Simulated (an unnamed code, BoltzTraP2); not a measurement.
# HBr: band edges, effective masses and transport, part 4 of 4

How do electrons and holes move in HBr? Find the band edges, their curvature and the transport coefficients against doping.

unnamed code; DFT LDA, scalar-relativistic, plane waves, PAW.

So far, gap on the ground-state mesh (eV): step 2 (a first look on a coarse mesh) 4.35; step 4 (relaxing the structure) 4.32; step 5 (tighter thresholds) 4.32; step 6 (band mesh and path) 4.32; step 7 (curvature at the band edges) 4.32. Also hole density-of-states mass at 300 K (m_e): step 8 (transport from the interpolated bands) 1.85.

## 9. BoltzTraP2

BoltzTraP2 reads the same dense bands, as an independent check.

This step: DFT LDA, scalar-relativistic, plane waves, PAW; rigid bands, constant relaxation time (BoltzTraP2 26.3.1).

Launch:

```bash
$ btp2 -vv -n 2 interpolate -m 5 -e -0.15 -E 0.15 boltztrap.boltztrap
$ btp2 -vv -n 2 integrate interpolation.bt2 250:800:250
```

Numbers of over 12 decimals in the logs are rounded to 6 here.

The program printed:

```text
[... loader messages cut ...]
INFO    │ successfully loaded a VASP calculation
INFO    │ Fermi energy: 0.118944
INFO    │ Number of independent second-order linear response tensors: 3
INFO    │ Nvalence (before BANDANA) = 16.0
INFO    │ BANDANA output
INFO    │ 4 -0.067548 0.014861 True
INFO    │ 5 -0.038989 0.020815 True
INFO    │ 6 -0.026330 0.027090 True
INFO    │ 7 -0.026330 0.039653 True
INFO    │ 8 0.198236 0.301237 True
INFO    │ 9 0.209459 0.308701 True
INFO    │ 10 0.254145 0.381384 True
INFO    │ Nvalence (after BANDANA chops off low and high lying bands) = 8.0
INFO    │ there are 399 irreducible k points in the input
INFO    │ 1995 irreducible k points have been requested
INFO    │ 8 unique rotations
INFO    │ 15960 total k points in the sphere
INFO    │ 2244 irreducible k points have been generated
INFO    │ the interpolation took 0.276 s
INFO    │ about to save the results to <dir>
INFO    │ saving the results took 0.0685 s
INFO    │ successfully loaded a BT2 calculation
INFO    │ Fermi energy: 0.118944
INFO    │ sucessfully loaded interpolation.bt2
INFO    │ rebuilding the bands took 0.285 s
INFO    │ computing the DOS took 0.0878 s
INFO    │ smoothing the DOS took 0.000604 s
INFO    │ Temperatures: [250. 500. 750.]
INFO    │ Fermi level from DFT: 0.118944
INFO    │ Refined Fermi level: 0.118892
INFO    │ Intrinsic chemical potential for each T: [0.11889204 0.11889204 0.11889204]
INFO    │ Chemical potentials: [-0.04547354 -0.04507795 -0.04468237 ...  0.35841877  0.35881435
INFO    │   0.35920994]
INFO    │ computing the FD moments took 0.288 s
INFO    │ trace output file: interpolation.trace
INFO    │ conductivity/seebeck output file: interpolation.condtens
INFO    │ Hall coefficient output file: interpolation.halltens
INFO    │ JSON output file: interpolation.btj
```

It took 4.3 s on 2 threads of Intel Xeon 6975P-C (Granite Rapids), shared host; peak memory 0.53 GiB; 4.7 s of CPU time.

Resolved: 1.6 or more steps of the interpolation mesh to the thermal or Fermi wavevector, and some 400 points in the thermal shell; interpolated between the rows of .condtens and .halltens to the stated doping. Transport, by row:

```
T (K)  doping (cm^-3, + holes)  mu - E_VBM (eV)  S x (uV/K)  S y (uV/K)  S z (uV/K)  sigma/tau x (1/(Ω m s))  sigma/tau y (1/(Ω m s))  sigma/tau z (1/(Ω m s))  kappa_e/tau x (W/(m K s))  kappa_e/tau y (W/(m K s))  kappa_e/tau z (W/(m K s))  R_H xyz, B along z (cm³/C)  resolved by the mesh
  250                 -1.00e21            4.585       -48.1       -38.7       -39.8                  1.39e19                  5.51e19                  5.43e19                    7.68e13                    3.60e14                    3.31e14                    -0.00719                    no
  250                 -3.00e20            4.455       -97.6       -69.4       -81.8                  3.36e18                  1.75e19                  1.58e19                    1.96e13                    1.05e14                    8.73e13                     -0.0227                    no
  250                 -1.00e20            4.386        -155      -117.3      -123.2                  8.48e17                  6.02e18                  4.86e18                    5.54e12                    3.65e13                    3.08e13                     -0.0658                    no
  250                 -3.00e19            4.337        -223        -187      -192.4                  2.23e17                  1.94e18                  1.50e18                    1.50e12                    1.03e13                    8.61e12                      -0.211                    no
  250                 -1.00e19            4.306      -306.7      -269.3      -275.1                  7.18e16                  6.69e17                  5.14e17                    4.68e11                    3.43e12                    2.75e12                      -0.624                    no
  250                 -1.00e18            4.253      -499.9        -461      -469.9                  7.04e15                  6.85e16                  5.18e16                    4.53e10                    3.41e11                    2.63e11                       -6.16                    no
  250                  1.00e18           0.0824       537.6       559.7       551.2                  5.74e16                  7.65e15                  7.67e15                    2.37e11                    4.02e10                    4.11e10                        5.98                   yes
  250                  1.00e19           0.0314       340.5       363.6       355.5                  5.72e17                  7.67e16                  7.65e16                    2.38e12                    4.04e11                    4.13e11                       0.596                   yes
  250                  3.00e19           0.0045       248.7       273.3       266.6                  1.70e18                  2.32e17                  2.28e17                    7.21e12                    1.22e12                    1.25e12                       0.196                   yes
  250                  1.00e20          -0.0317         154       181.4         180                  5.42e18                  7.91e17                  7.57e17                    2.45e13                    4.21e12                    4.18e12                      0.0562                    no
  250                  3.00e20          -0.0805        85.6       110.9         112                  1.39e19                  2.44e18                  2.35e18                    7.36e13                    1.37e13                    1.30e13                      0.0173                    no
  250                  1.00e21          -0.1729        40.8        63.8        61.1                  3.48e19                  8.43e18                  7.91e18                    2.00e14                    5.03e13                    4.86e13                     0.00438                   yes
  500                 -1.00e21            4.577       -83.1       -81.3       -86.2                  1.34e19                  5.67e19                  5.48e19                    1.43e14                    6.76e14                    6.57e14                    -0.00683                    no
  500                 -3.00e20            4.439      -160.4      -137.2      -146.5                  3.55e18                  1.74e19                  1.57e19                    3.81e13                    1.99e14                    1.80e14                     -0.0228                    no
  500                 -1.00e20            4.359      -242.9      -204.4      -216.8                  1.03e18                  5.96e18                  5.09e18                    1.18e13                    6.72e13                    5.97e13                     -0.0667                    no
  500                 -3.00e19            4.293        -339      -293.6      -306.4                  2.87e17                  1.83e18                  1.52e18                    3.46e12                    2.03e13                    1.80e13                      -0.219                   yes
  500                 -1.00e19            4.241      -430.8      -383.3      -396.3                  9.33e16                  6.15e17                  5.07e17                    1.14e12                    6.78e12                    5.98e12                      -0.652                   yes
  500                 -1.00e18             4.14      -627.8      -579.4      -592.4                  9.22e15                  6.18e16                  5.08e16                    1.14e11                    6.77e11                    5.96e11                        -6.5                   yes
  500                  1.00e18           0.2138       625.3       666.6       664.8                  4.70e16                  8.08e15                  7.80e15                    3.74e11                    9.03e10                    8.93e10                        5.28                   yes
  500                  1.00e19           0.1137       427.5         469       467.4                  4.68e17                  8.09e16                  7.81e16                    3.75e12                    9.16e11                    9.05e11                       0.526                   yes
  500                  3.00e19           0.0645       334.1       375.8       374.5                  1.39e18                  2.43e17                  2.34e17                    1.12e13                    2.77e12                    2.73e12                       0.174                   yes
  500                  1.00e20           0.0061       234.9       276.7       276.1                  4.48e18                  8.16e17                  7.84e17                    3.74e13                    9.42e12                    9.24e12                      0.0512                   yes
  500                  3.00e20          -0.0585       152.5       194.1       194.2                  1.23e19                  2.48e18                  2.38e18                    1.10e14                    2.98e13                    2.91e13                      0.0162                   yes
  500                  1.00e21          -0.1606        81.5       124.5         127                  3.25e19                  8.56e18                  8.17e18                    3.29e14                    1.13e14                    1.12e14                     0.00427                   yes
  750                 -1.00e21            4.562      -112.4      -120.1      -126.3                  1.29e19                  5.67e19                  5.53e19                    1.79e14                    1.03e15                    1.02e15                    -0.00673                   yes
  750                 -3.00e20            4.413      -202.6      -188.5      -198.5                  3.65e18                  1.73e19                  1.60e19                    5.22e13                    3.00e14                    2.83e14                     -0.0226                    no
  750                 -1.00e20            4.317      -292.3      -266.8      -279.1                  1.14e18                  5.86e18                  5.24e18                    1.69e13                    1.00e14                    9.28e13                     -0.0672                   yes
  750                 -3.00e19            4.229      -393.8      -363.1      -376.3                  3.30e17                  1.77e18                  1.56e18                    5.01e12                    3.02e13                    2.78e13                      -0.223                   yes
  750                 -1.00e19            4.155      -487.8      -455.3      -468.9                  1.09e17                  5.93e17                  5.20e17                    1.66e12                    1.01e13                    9.25e12                      -0.666                   yes
  750                 -1.00e18            4.005      -685.8      -652.5      -666.1                  1.08e16                  5.94e16                  5.20e16                    1.66e11                    1.00e12                    9.19e11                       -6.65                   yes
  750                  1.00e18           0.3668       681.8       746.9       748.8                  3.85e16                  8.44e15                  8.16e15                    4.52e11                    1.79e11                    1.78e11                        4.74                   yes
  750                  1.00e19           0.2174       483.8       549.2       551.1                  3.84e17                  8.45e16                  8.16e16                    4.52e12                    1.81e12                    1.79e12                       0.473                   yes
  750                  3.00e19            0.145       389.9       455.5       457.5                  1.14e18                  2.54e17                  2.45e17                    1.36e13                    5.45e12                    5.40e12                       0.157                   yes
  750                  1.00e20           0.0626       288.9         355       357.3                  3.72e18                  8.50e17                  8.21e17                    4.49e13                    1.84e13                    1.82e13                      0.0464                   yes
  750                  3.00e20          -0.0208       201.7       269.3       272.2                  1.04e19                  2.58e18                  2.49e18                    1.32e14                    5.69e13                    5.62e13                      0.0149                   yes
  750                  1.00e21          -0.1359         120       193.2       197.4                  2.88e19                  8.89e18                  8.63e18                    4.06e14                    2.04e14                    2.00e14                     0.00401                   yes
```

## 10. Another input tried, k-mesh 6×6×6

In this try the input is made faulty on purpose, to show what that does.

An input tried on the way.

This step: DFT LDA, scalar-relativistic, plane waves, PAW (unnamed code).

The input, input.yaml:

```yaml
crystal:
  lattice:
    - [2.9821900549, -2.4905302199, 0.0]
    - [2.9821900549, 2.4905302199, 0.0]
    - [0.0, 0.0, 5.0398964628]
  atoms:
    - { symbol: H, position: [0.033135531, 0.966864469, 0.8033649875] }
    - { symbol: H, position: [0.966864469, 0.033135531, 0.3033649875] }
    - { symbol: Br, position: [0.2488898217, 0.7511101783, 0.0176350125] }
    - { symbol: Br, position: [0.7511101783, 0.2488898217, 0.5176350125] }
kpoints:
  mp_grid: { grid: [6, 6, 6] }
hamiltonian:
  xc: lda
scf:
  occupations: { method: fixed }
output:
  forces: true
  stress: true
  eigenvalues: true
  eigenstates: { kpoints: [[0, 0, 0]], nscf_kmesh: { grid: [4, 4, 4] } }
```

Launch:

```bash
$ dft run input.yaml --threads 2 --pin off --max-ram 5120MiB --backend cpu --events-out ev --progress --plain --runs-dir out
```

The program printed:

```text
Error: inconsistent input (output.eigenstates.nscf_kmesh, output.eigenstates.kpoints): are both given — the table is made on a mesh or at listed k-points; remove one
```

Elapsed: 0.07 s, on 2 threads; peak memory 0.18 GiB.

The input was rejected at the start.

The program's message: “Error: inconsistent input (output.eigenstates.nscf_kmesh, output.eigenstates.kpoints): are both given — the table is made on a mesh or at listed k-points; remove one”

The fault put into the input: a mesh and a list of points at once; the table takes one of them.

## 11. A request that does not fit, k-mesh 6×6×6

In this try the input is made faulty on purpose, to show what that does.

Changes to input.yaml since step 10:

```diff
@@ -20,2 +20,2 @@
   eigenvalues: true
-  eigenstates: { kpoints: [[0, 0, 0]], nscf_kmesh: { grid: [4, 4, 4] } }
+  boltztrap: { nscf_kmesh: [0, 12, 12] }
```

The program printed:

```text
Error: YAML parse error: error: line 21 column 29: invalid value: integer `0`, expected a nonzero u8
  --> <input>:21:29
   |
19 |   stress: true
20 |   eigenvalues: true
21 |   boltztrap: { nscf_kmesh: [0, 12, 12] }
   |                             ^ invalid value: integer `0`, expected a nonzero u8
```

Run time: 0.01 s. Hardware: 2 threads; peak memory 0.18 GiB.

The program refused the input before any cycle.

The program's message: “Error: YAML parse error: error: line 21 column 29: invalid value: integer `0`, expected a nonzero u8
  --> <input>:21:29
   |
19 |   stress: true
20 |   eigenvalues: true
21 |   boltztrap: { nscf_kmes …”

The fault put into the input: a mesh division of zero.

## 12. What came out

```
gap                                                      : 4.315 eV, indirect
valence-band maximum                                     : Γ
conduction-band minimum                                  : Y
electron masses (mₑ)                                     : 0.361, 0.521, 3.8
hole masses (mₑ)                                         : 0.363, 3.62, 3.68
Seebeck coefficient at 300 K, n-type 1e19 cm⁻³ (x, y, z) : -342, -299, -309 µV/K
Seebeck coefficient at 300 K, p-type 1e19 cm⁻³ (x, y, z) : 359, 388, 385 µV/K
```

**Reading.** HBr has an indirect gap of 4.32 eV at this level, from Γ to Y, with conductivity masses of 0.60 mₑ (from the curvature) for electrons and 0.91 mₑ for holes. The conduction valley is strongly anisotropic: its heaviest mass is 11 times its lightest. A second conduction valley lies only 0.085 eV higher and fills at high doping or temperature. At 1e20 cm⁻³ and 300 K the power factor over τ is about equal for electrons and holes. Between 1e17 and 1e18 cm⁻³ the Seebeck coefficient of holes falls by 198 µV/K, the (k/e) ln 10 = 198 µV/K a decade of a non-degenerate gas. Holes in wide-gap halides tend to trap themselves and hop, and such crystals are hard to dope, so the p-type rows are formal. The order of the valleys is fragile: by their volume potentials in LDA the Γ valley drops below the Y valley at a volume change of about +1.5 %, while the starting entry lies at +24.8 %, beyond that point. Semilocal functionals usually give gaps that are too small, and light masses that are too light along with them. Spin–orbit coupling is left out, which can shift and split bands of the heavier elements.

[Launcher and loader lines and one remark on files are left out of these logs.]

[Logs are printed without paths, hosts, clocks, repeated set-up lines and the standing remarks that a program may print on its own settings, such as how far it seeks lower states.]

[Hosts, paths, dates, database ids (printed as entryN), source tags and the programs' standing remarks are cut or masked in the printed files.]
